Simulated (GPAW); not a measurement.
# Local fields in the dielectric function of CsSnBr3 (Pm-3m), part 2 of 2

Wanted: the dielectric function of CsSnBr3 (Pm-3m), with cost.

GPAW 26.7.0; PBE and many-body steps on it, plane waves.

So far. Step 4 (ALDA response): The static value is 23.24. Step 5 (RPA response, local-field cutoff (4×4×4 mesh, 264 …): The static value is 24.15.

### 6. RPA response, fewer bands (4×4×4 mesh, 27 bands, screening to 50 eV, broadening 0.2 eV)

Level of this step: linear response, RPA, on PBE, plane waves, PAW (GPAW).

run.py

```python
import json
import numpy as np
from gpaw.mpi import world
from gpaw.response.df import DielectricFunction

df = DielectricFunction('full.gpw',
    ecut=50,
    nbands=27,
    eta=0.2,
    frequencies={'type': 'nonlinear', 'domega0': 0.05, 'omega2': 10.0},
    intraband=False,
    txt='df.txt')
res = {'optical': {}, 'eels': []}
for d in 'x':
    y0, y = df.get_dielectric_function(direction=d, xc='RPA', filename=None)
    res['optical'][d] = [y0.real, y0.imag, y.real, y.imag]
res['w'] = df.get_frequencies()
for q_c in []:
    res['eels'].append(df.get_eels_spectrum(q_c=q_c, xc='RPA', filename=None))

if world.rank == 0:
    with open('result.json', 'w') as f:
        json.dump(res, f, default=lambda x: x.tolist())
```

Command:

```
$ mpirun -n 4 gpaw python run.py
```

Numbers of over 12 decimals in the logs are rounded to 6 here.

What it wrote:

```text
Using integrator: PointIntegrator
NonLinearFrequencyDescriptor(from 0.000 to 27.245 eV, 257 points)
Nonperiodic BCs:  [False False False]
Using integrator: PointIntegrator
NonLinearFrequencyDescriptor(from 0.000 to 27.245 eV, 257 points)
Nonperiodic BCs:  [False False False]

Calculating chi0 body with:
    Ground state adapter containing:
    Number of spins: 1
    Number of kpoints: 64
    Number of irreducible kpoints: 10
    Number of completely occupied states: 22
    Number of partially occupied states: 22
    Occupied states memory: 9.063720703125 M / cpu

[...]
Number of spins: 1
    Number of kpoints: 64
    Number of irreducible kpoints: 10
    Number of completely occupied states: 22
    Number of partially occupied states: 22
    Occupied states memory: 9.063720703125 M / cpu

    Linear response parametrization:
    Number of frequency points: 257
    Planewave cutoff: 50.0
    Number of bands: 27
    Number of planewaves: 171
    Broadening (eta): 0.2
Integrating chi0 head and wings.

Symmetries of q_c:
    Direct symmetries (Uq -> q): 48
    Indirect symmetries (TUq -> q): 0
In total 48 allowed symmetries.

  [... matrices ...]
10 groups of equivalent kpoints. 84.375% reduction.

Integral kind: spectral function wings
```

It took 13 s on 4 MPI ranks of Arm Neoverse V1, shared host; peak memory 2.2 GiB.

Numbers from this step:

```yaml
eps_at_zero_frequency: 21.63
the_same_without_local_fields: 23.21
```

### 7. RPA response, scissors (4×4×4 mesh, 264 bands, screening to 50 eV, broadening 0.2 eV)

Edit run.py of step 6 so:

```diff
@@ -7,3 +7,3 @@
     ecut=50,
-    nbands=27,
+    nbands=264,
     eta=0.2,
@@ -11,2 +11,3 @@
     intraband=False,
+    eshift=1.5,
     txt='df.txt')
```

Command:

```
$ mpirun -n 4 gpaw python run.py
```

What it wrote:

```text
Using integrator: PointIntegrator
NonLinearFrequencyDescriptor(from 0.000 to 84.961 eV, 377 points)
Nonperiodic BCs:  [False False False]
Using integrator: PointIntegrator
NonLinearFrequencyDescriptor(from 0.000 to 84.961 eV, 377 points)
Nonperiodic BCs:  [False False False]

Calculating chi0 body with:
    Ground state adapter containing:
    Number of spins: 1
    Number of kpoints: 64
    Number of irreducible kpoints: 10
    Number of completely occupied states: 22
    Number of partially occupied states: 22
    Occupied states memory: 9.063720703125 M / cpu

[...]
Number of spins: 1
    Number of kpoints: 64
    Number of irreducible kpoints: 10
    Number of completely occupied states: 22
    Number of partially occupied states: 22
    Occupied states memory: 9.063720703125 M / cpu

    Linear response parametrization:
    Number of frequency points: 377
    Planewave cutoff: 50.0
    Number of bands: 264
    Number of planewaves: 171
    Broadening (eta): 0.2
Integrating chi0 head and wings.

Symmetries of q_c:
    Direct symmetries (Uq -> q): 48
    Indirect symmetries (TUq -> q): 0
In total 48 allowed symmetries.

  [... matrices ...]
10 groups of equivalent kpoints. 84.375% reduction.

Integral kind: spectral function wings
```

It took 36 s on 4 MPI ranks; peak memory 3.2 GiB; 2.4 min of CPU time.

This step gave:

| Item | Value |
| --- | --- |
| ε at zero frequency | 9.852 |
| the same without local fields | 10.54 |

The static value is 9.85.

The ε₂ has structure finer than the step of the table below, so its rows give means over 1 eV, whole bins alone (the curve runs from 0 to 39.8 eV). Peaks (eV: height): xx, no local fields 2.0: 21.0, 3.0: 12.1, 4.0: 8.66; xx, local fields 2.0: 20.3, 3.0: 10.9, 4.0: 8.22.

RPA, broadening 0.2 eV. Table of ε₂ by photon energy; means over each step:

```tsv
photon energy (eV)	xx, no local fields	xx, local fields
1	1.27	1.20
2	10.7	10.3
3	7.98	7.47
4	7.17	7.00
5	4.14	4.11
6	2.46	2.25
7	2.53	2.19
8	2.31	1.65
9	3.39	2.44
10	2.24	1.67
11	2.56	1.60
12	2.20	1.60
13	1.79	1.25
14	1.58	1.18
15	2.44	1.13
16	1.97	1.21
17	0.990	1.04
18	0.810	0.849
19	0.630	0.789
20	0.460	0.605
21	0.432	0.478
22	0.405	0.448
23	0.332	0.483
24	0.235	0.513
25	0.241	0.411
26	0.241	0.376
27	0.194	0.392
28	0.157	0.332
29	0.118	0.291
30	0.0854	0.224
31	0.0790	0.194
32	0.0720	0.188
33	0.0629	0.180
34	0.0584	0.152
35	0.0527	0.142
36	0.0448	0.114
37	0.0467	0.108
38	0.0421	0.0971
39	0.0364	0.0802
```

### 8. RPA response, unknown integration mode (4×4×4 mesh, 264 bands, screening to 30 eV, broadening 0.2 eV)

Edit run.py of step 7 so:

```diff
@@ -6,3 +6,3 @@
 df = DielectricFunction('full.gpw',
-    ecut=50,
+    ecut=30,
     nbands=264,
@@ -11,3 +11,3 @@
     intraband=False,
-    eshift=1.5,
+    integrationmode='gaussian',
     txt='df.txt')
```

Command:

```
$ mpirun -n 4 gpaw python run.py
```

What it wrote:

```text

--- the script ended with ---
ValueError: Integration mode "gaussian" not implemented.
```

It took 13 s on 4 MPI ranks; peak memory 0.61 GiB.

The run stopped with an error after 13 s.

The program's words: ValueError: Integration mode "gaussian" not implemented.

The fault put into this input: unknown integration mode.

### 9. The runs together

Times are wall times on 4 MPI ranks of Arm Neoverse V1, shared host, good to a factor of about two.

```tsv
run	ε(0)	without local fields	time
RPA response	22.53	24.30	1.8 min
ALDA response	23.24	24.30	71 s
RPA response, local-field cutoff (4×4×4 mesh, 264 bands, screening to 5 eV, broadening 0.2 eV)	24.15	24.30	37 s
RPA response, fewer bands (4×4×4 mesh, 27 bands, screening to 50 eV, broadening 0.2 eV)	21.63	23.21	13 s
RPA response, scissors (4×4×4 mesh, 264 bands, screening to 50 eV, broadening 0.2 eV)	9.85	10.54	36 s
```

### 10. What came out

| Quantity | Value |
| --- | --- |
| RPA response | ε(0) 22.53 |
| ALDA response | ε(0) 23.24 |
| RPA response, local-field cutoff (4×4×4 mesh, 264 bands, screening to 5 eV, broadening 0.2 eV) | ε(0) 24.15 |
| RPA response, fewer bands (4×4×4 mesh, 27 bands, screening to 50 eV, broadening 0.2 eV) | ε(0) 21.63 |
| RPA response, scissors (4×4×4 mesh, 264 bands, screening to 50 eV, broadening 0.2 eV) | ε(0) 9.85 |

In the optical limit the electronic ε(0) is 22.53, against 24.30 without local fields. ALDA response: ε(0) = 23.24. RPA response, local-field cutoff (4×4×4 mesh, 264 bands, screening to 5 eV, broadening 0.2 eV): ε(0) = 24.15. RPA response, fewer bands (4×4×4 mesh, 27 bands, screening to 50 eV, broadening 0.2 eV): ε(0) = 21.63. RPA response, scissors (4×4×4 mesh, 264 bands, screening to 50 eV, broadening 0.2 eV): ε(0) = 9.85. ε(0) converges slowly with a Γ-centred mesh, and this one is not shown settled. Unless a shift is named, the levels are those of the density functional, and only a kernel with a long-range part can bind an exciton.

[Paths, hosts, dates, memory and timing lines, banners, echoed tables and standing remarks are left out of the program output.]

[Logs are printed without paths, hosts, clocks, repeated set-up lines and the standing remarks that a program may print on its own settings, such as how far it seeks lower states.]

[Runs of the session that timed out or met a known fault of the program may be left out.]

[Hosts, paths, dates, database ids (printed as entryN), source tags and the programs' standing remarks are cut or masked in the printed files.]
